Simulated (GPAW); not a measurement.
# Dielectric function and optical constants of CdTe

Wanted: where CdTe starts to absorb, how strongly, and its refractive index. The cell comes from an older database entry, whose edges can differ from later determinations, mostly by under a per cent.

Calculated with GPAW 26.7.0; DFT, LDA, plane-wave PAW (GPAW data sets), scalar-relativistic, RPA, optical limit.

The database entry behind the starting cell differs from later determinations by our own check (an axis about 1.1 % short against later determinations), so it need not match the best structure at ambient conditions.

**1. Starting point**

It takes space group F-43m (No. 216, cubic). Conventional cell: a = 6.410 Å, b = 6.410 Å, c = 6.410 Å, α = 90.00°, β = 90.00°, γ = 90.00°. Nearest to Te lie 4 Cd at 2.78 Å. Nearest to Cd lie 4 Te at 2.78 Å. Farther neighbours and most contacts between anions are not listed.

As a file:

```cif
data_structure
_symmetry_space_group_name_H-M 'F-43m'
_symmetry_Int_Tables_number 216
_cell_length_a 6.4100
_cell_length_b 6.4100
_cell_length_c 6.4100
_cell_angle_alpha 90.000
_cell_angle_beta 90.000
_cell_angle_gamma 90.000
_cell_volume 263.37
loop_
_atom_site_label
_atom_site_type_symbol
_atom_site_symmetry_multiplicity
_atom_site_Wyckoff_symbol
_atom_site_fract_x
_atom_site_fract_y
_atom_site_fract_z
_atom_site_occupancy
Te1 Te 4 c 0.25000 0.25000 0.25000 1
Cd1 Cd 4 a 0.00000 0.00000 0.00000 1
```

**2. Bands for the response**

At the fixed density, many empty bands are solved on the mesh of the response, since the spectrum sums over them.

This step: DFT, LDA, plane-wave PAW (GPAW data sets), scalar-relativistic, bands at fixed density (GPAW 26.7.0).

File nscf.py:

```python
from ase.dft.bandgap import bandgap
from gpaw import GPAW, FermiDirac

calc = GPAW('gs.gpw').fixed_density(kpts={'size': (12, 12, 12), 'gamma': True}, nbands=25, convergence={'bands': 19},
                                    occupations=FermiDirac(0.001), txt='nscf.txt')
print('gap (eV)', bandgap(calc, output=None)[0])
print('direct gap (eV)', bandgap(calc, direct=True, output=None)[0])
calc.write('full.gpw', mode='all')
```

Launch:

```console
$ OMP_NUM_THREADS=1 python nscf.py
```

Numbers of over 12 decimals in the logs are rounded to 6 here.

Log:

```text
Diagonalizing LCAO Hamiltonian
Converting LCAO to pw mode
convergence criteria:
- Maximum integral of absolute [eigenst]ate change: 4e-08 eV^2 / valence electron
maximum number of iterations: 150

SCF iterations
|iter     |      energy | eigst |  dens |
|iter:   1||             | +2.44 |       |
|iter:   2||             | +0.74 |       |
|iter:   3||             | -0.89 |       |
|iter:   4||             | -2.40 |       |
|iter:   5||             | -3.75 |       |
|iter:   6||             | -5.07 |       |
|iter:   7||             | -6.33 |       |
|iter:   8||             | -7.37 |       |
|iter:   9||             | -8.06c|       |
SCF steps: 9
  __  _  _
 | _ |_)|_||  |
 |__||  | ||/\| - 26.7.0

Versions:
  Python: 3.12.14
  ASE:    3.29.0
  Numpy:  2.5.5
  Scipy:  1.18.1
  Libxc:  7.0.0

Input parameters:
  mode=PW(ecut=450.000000),
  convergence={'bands': 19},
  gpts=array([24, 24, 24]),
  kpts=MonkhorstPack(size=(12, 12, 12), gamma=True),
  maxiter=150,
  nbands=25,
  occupations=Occupations(name='fermi-dirac', width=0.001, fixmagmom=False),
  parallel={},
  xc=XC(name='LDA')

--- standard output ---
gap (eV) 0.608016
direct gap (eV) 0.608016
```

Elapsed: 41 s, on 1 thread of Arm Neoverse V2, shared host; peak memory 0.21 GiB.

This step gave:

| Item | Value |
| --- | --- |
| gap on the k-mesh | 0.6080 eV |
| direct gap on the mesh | 0.6080 eV |

**3. Dielectric function, RPA**

Transitions between filled and empty bands, summed over the zone, give the optical response, so mesh, band count and broadening shape it.

The induced potential is part of this response.

This step: DFT, LDA, plane-wave PAW (GPAW data sets), scalar-relativistic, RPA, optical limit (GPAW 26.7.0).

File df.py:

```python
from gpaw.response.df import DielectricFunction

df = DielectricFunction('full.gpw', frequencies={'type': 'nonlinear', 'domega0': 0.03, 'omega2': 8},
                        ecut=50,
                        eta=0.15,
                        nbands=19,
                        txt='df.txt')
for direction in ['x']:
    df.get_dielectric_function(xc='RPA', direction=direction, filename=f'df_{direction}.csv')
```

Launch:

```console
$ OMP_NUM_THREADS=1 python df.py
```

Log:

```text
Using integrator: PointIntegrator
NonLinearFrequencyDescriptor(from 0.000 to 26.774 eV, 375 points)
Nonperiodic BCs:  [False False False]
Using integrator: PointIntegrator
NonLinearFrequencyDescriptor(from 0.000 to 26.774 eV, 375 points)
Nonperiodic BCs:  [False False False]

Calculating chi0 body with:
    Ground state adapter containing:
    Number of spins: 1
    Number of kpoints: 1728
    Number of irreducible kpoints: 72
    Number of completely occupied states: 9
    Number of partially occupied states: 9

    Linear response parametrization:
    q_c: [0.0, 0.0, 0.0]
    Number of frequency points: 375
    Planewave cutoff: 50.0
    Number of bands: 19
    Number of planewaves: 59
    Broadening (eta): 0.15

Integrating chi0 body.

Symmetries of q_c:
    Direct symmetries (Uq -> q): 24
    Indirect symmetries (TUq -> q): 24
In total 48 allowed symmetries.

72 groups of equivalent kpoints. 95.833333% reduction.

Integral kind: spectral function

Calculating chi0 optical extensions with:
    Ground state adapter containing:
    Number of spins: 1
    Number of kpoints: 1728
    Number of irreducible kpoints: 72
    Number of completely occupied states: 9
    Number of partially occupied states: 9

    Linear response parametrization:
    Number of frequency points: 375
    Planewave cutoff: 50.0
    Number of bands: 19
    Number of planewaves: 59
    Broadening (eta): 0.15
Integrating chi0 head and wings.

Symmetries of q_c:
    Direct symmetries (Uq -> q): 24
    Indirect symmetries (TUq -> q): 24
In total 48 allowed symmetries.

72 groups of equivalent kpoints. 95.833333% reduction.

Integral kind: spectral function wings
```

Run time: 7.7 s. Hardware: 1 thread; peak memory 0.28 GiB.

Numbers from this step:

```
electronic dielectric constant ε∞, mean over x, y and z (by symmetry where fewer were run) : 9.467
```

Some rows of df_x.csv (energy; Re and Im without local fields; Re and Im with them):

```text
0.000000, 10.477125, -0.000000, 9.466787, -0.000000
0.366838, 10.950629, 0.777091, 9.929204, 0.767321
0.747880, 8.940099, 1.675204, 7.875177, 1.657159
1.143969, 10.709556, 1.633170, 9.561639, 1.569373
1.556014, 10.224029, 2.082422, 8.965024, 1.969536
1.984998, 11.007995, 3.449703, 9.577541, 3.171580
2.431988, 10.109238, 7.431598, 8.763569, 6.772564
2.898142, 8.902966, 9.058556, 7.669527, 8.016356
3.384719, 6.925693, 7.172193, 5.378418, 6.334841
3.893091, 7.720497, 8.297487, 5.835913, 6.572054
4.424758, 2.489511, 16.396611, 3.794747, 12.895132
4.981356, -3.149663, 10.030288, -2.049729, 9.051512
5.564682, 0.085588, 7.716487, 0.327785, 5.384592
6.176709, -3.613347, 6.638593, -1.732100, 6.074137
6.819608, -3.010035, 4.449819, -1.687206, 4.153083
7.495775, -2.575082, 2.962847, -1.532042, 3.013945
8.207861, -1.886671, 2.141902, -1.174987, 2.210330
8.958808, -1.297584, 1.569626, -0.830512, 1.530694
9.751884, -1.102321, 1.234281, -0.681042, 1.382029
```

The Im ε, E ∥ x has structure finer than the step of the table below, so its rows give means over 0.5 eV, whole bins alone (the curve runs from 0 to 10.6 eV). Peaks (eV: height): 0.62: 2.68, 2.98: 8.19, 4.42: 12.9, 6.02: 6.89.

Sum at mesh points, not converged in k; values under the direct gap are tails of Lorentzian lines. Table of Im ε, E ∥ x by photon energy; means over each step:

```
photon energy (eV)  Im ε, E ∥ x
               0.5         1.60
               1.0         1.35
               1.5         2.36
               2.0         3.30
               2.5         6.17
               3.0         7.40
               3.5         6.45
               4.0         6.98
               4.5         11.1
               5.0         8.50
               5.5         5.37
               6.0         6.42
               6.5         4.70
               7.0         3.77
               7.5         3.08
               8.0         2.27
               8.5         1.84
               9.0         1.51
               9.5         1.40
              10.0         1.12
```

The reflectivity at normal incidence, E ∥ x has structure finer than the step of the table below, so its rows give means over 0.25 eV, whole bins alone (the curve runs from 0 to 10.6 eV). Peaks (eV: height): 2.938: 32.8, 4.470: 42.9, 5.029: 46.0, 6.441: 43.0, 7.907: 44.0, 8.516: 42.4, 9.957: 35.0.

Sum at mesh points, not converged in k. Table of reflectivity at normal incidence, E ∥ x by photon energy; means over each step:

photon energy (eV), reflectivity at normal incidence, E ∥ x (%) and a bar from the least value:
```
     0.25       26.4 ####
     0.50       27.1 #####
     0.75       23.8 
     1.00       25.0 ##
     1.25       26.5 ####
     1.50       25.3 ##
     1.75       26.9 ####
     2.00       27.9 ######
     2.25       31.0 ##########
     2.50       30.4 #########
     2.75       31.0 ##########
     3.00       31.9 ###########
     3.25       28.9 #######
     3.50       28.2 ######
     3.75       28.5 ######
     4.00       29.1 #######
     4.25       35.9 #################
     4.50       41.6 #########################
     4.75       40.8 #######################
     5.00       45.5 ##############################
     5.25       39.1 #####################
     5.50       31.4 ###########
     5.75       32.0 ###########
     6.00       37.7 ###################
     6.25       41.7 #########################
     6.50       41.7 #########################
     6.75       39.2 #####################
     7.00       40.3 #######################
     7.25       39.8 ######################
     7.50       39.3 #####################
     7.75       42.0 #########################
     8.00       41.7 #########################
     8.25       38.1 ####################
     8.50       41.8 #########################
     8.75       37.9 ###################
     9.00       34.0 ##############
     9.25       32.7 ############
     9.50       32.0 ###########
     9.75       32.2 ############
    10.00       34.1 ##############
    10.25       28.2 ######
```

Sum at mesh points, not converged in k; values under the direct gap are tails of Lorentzian lines. Loss function −Im 1/ε at q → 0, E ∥ x against energy loss; read off at these points:

energy loss (eV), loss function −Im 1/ε at q → 0, E ∥ x and a bar:
```
    0.000      0.000 
    0.250      0.004 
    0.500      0.017 #
    0.750      0.025 #
    1.000      0.013 
    1.250      0.026 #
    1.500      0.025 #
    1.750      0.028 #
    2.000      0.031 #
    2.250      0.034 #
    2.500      0.060 ##
    2.750      0.055 ##
    3.000      0.077 ###
    3.250      0.088 ###
    3.500      0.087 ###
    3.750      0.090 ###
    4.000      0.082 ###
    4.250      0.062 ##
    4.500      0.083 ###
    4.750      0.095 ###
    5.000      0.108 ####
    5.250      0.173 ######
    5.500      0.189 ######
    5.750      0.167 ######
    6.000      0.145 #####
    6.250      0.159 #####
    6.500      0.185 ######
    6.750      0.207 #######
    7.000      0.219 #######
    7.250      0.240 ########
    7.500      0.264 #########
    7.750      0.254 ########
    8.000      0.311 ##########
    8.250      0.342 ###########
    8.500      0.347 ###########
    8.750      0.457 ###############
    9.000      0.507 #################
    9.250      0.544 ##################
    9.500      0.583 ###################
    9.750      0.583 ###################
   10.000      0.676 ######################
   10.250      0.888 #############################
   10.306      0.909 ##############################
   10.500      0.870 #############################
```

Sum at mesh points, not converged in k; values under the direct gap are tails of Lorentzian lines. The Im ε, E ∥ x by photon energy; read off at these points:

| photon energy (eV) | without local fields | with local fields |
| --- | --- | --- |
| 0.000 | 0 | 0 |
| 0.250 | 0.385 | 0.379 |
| 0.500 | 1.82 | 1.80 |
| 0.619 | 2.70 | 2.68 |
| 0.750 | 1.66 | 1.64 |
| 1.000 | 1.05 | 1.01 |
| 1.250 | 2.62 | 2.53 |
| 1.500 | 2.05 | 1.96 |
| 1.750 | 2.88 | 2.69 |
| 2.000 | 3.48 | 3.20 |
| 2.250 | 5.41 | 4.83 |
| 2.500 | 7.03 | 6.41 |
| 2.750 | 7.41 | 6.50 |
| 2.938 | 9.18 | 8.18 |
| 3.000 | 9.01 | 8.10 |
| 3.250 | 7.47 | 6.67 |
| 3.500 | 7.28 | 6.23 |
| 3.750 | 7.73 | 6.36 |
| 4.000 | 8.35 | 6.40 |
| 4.250 | 14.1 | 9.84 |
| 4.380 | 16.8 | 12.6 |
| 4.425 | 16.4 | 12.9 |
| 4.500 | 14.3 | 11.8 |
| 4.750 | 12.9 | 10.3 |
| 5.000 | 9.69 | 8.75 |
| 5.250 | 6.49 | 5.38 |
| 5.500 | 7.43 | 5.27 |
| 5.750 | 8.56 | 5.95 |
| 5.867 | 8.87 | 6.47 |
| 6.000 | 8.38 | 6.87 |
| 6.250 | 6.23 | 5.71 |
| 6.500 | 4.79 | 4.46 |
| 6.750 | 4.66 | 4.24 |
| 7.000 | 3.92 | 3.72 |
| 7.250 | 3.43 | 3.36 |
| 7.500 | 2.96 | 3.01 |
| 7.750 | 2.45 | 2.80 |
| 8.000 | 2.01 | 2.10 |
| 8.250 | 2.09 | 2.24 |
| 8.500 | 1.61 | 1.80 |
| 8.750 | 1.54 | 1.52 |
| 9.000 | 1.55 | 1.53 |
| 9.250 | 1.44 | 1.47 |
| 9.500 | 1.29 | 1.36 |
| 9.750 | 1.24 | 1.38 |
| 10.000 | 0.976 | 1.08 |
| 10.250 | 1.02 | 0.973 |
| 10.500 | 1.08 | 1.08 |

Optical constants at common wavelengths, from n + ik = √ε:

```
wavelength (nm)     n      k  R (%)     1/α
           1550  2.84  0.231   23.2  534 nm
            800  3.01  0.326   25.6  195 nm
            633  3.13  0.495   27.6  102 nm
            532  3.35  0.932   32.3   45 nm
            450  3.13  1.048   31.0   34 nm
            308  2.77  1.152   28.7   21 nm
            193  1.27  1.935   42.9  7.9 nm
```

Below the direct gap, k and the depth come from the tails of the Lorentzian lines, not from transitions.

Rows near the edge hang on the gap, which this functional as a rule makes too small, and phonon-assisted absorption is left out.

**4. What came out**

| Property | Result |
| --- | --- |
| electronic dielectric constant ε∞, mean over x, y and z (by symmetry where fewer were run) (RPA) | 9.47 |

What this shows: At this level (LDA, RPA) CdTe has ε∞ = 9.47 and n = 2.84 at 1550 nm. On the mesh the gap is 0.61 eV and the least direct gap 0.61 eV. Local fields change the static value along x from 10.48 to 9.47 (-10 %). Excitons and phonon-assisted transitions are missing; LDA gaps are as a rule too small, which pulls the onset down and ε∞ up. Spin-orbit coupling is left out although heavy atoms are present. The curves end at 11 eV, about where the summed bands run out. In this version of GPAW the matrix elements of the optical limit are incomplete, which can lower ε − 1 by up to a tenth where first-row anions or d states rule, and shift it by more in d metals. The sum runs over mesh points 0.14 Å⁻¹ apart with no interpolation, so peaks are partly noise of the mesh; over so small a direct gap single mesh points weigh heavily, so ε∞, n and their changes from run to run can be far off. Besides steps told in other documents, this task had 2 runs with a known fault of program or setting; those not told in a step above aren't shown.

[Machine, clock and banner lines and Python warnings are left out of the logs.]

[Logs are printed without paths, hosts, clocks, repeated set-up lines and the standing remarks that a program may print on its own settings, such as how far it seeks lower states.]

[Hosts, paths, dates, database ids (printed as entryN), source tags and the programs' standing remarks are cut or masked in the printed files.]
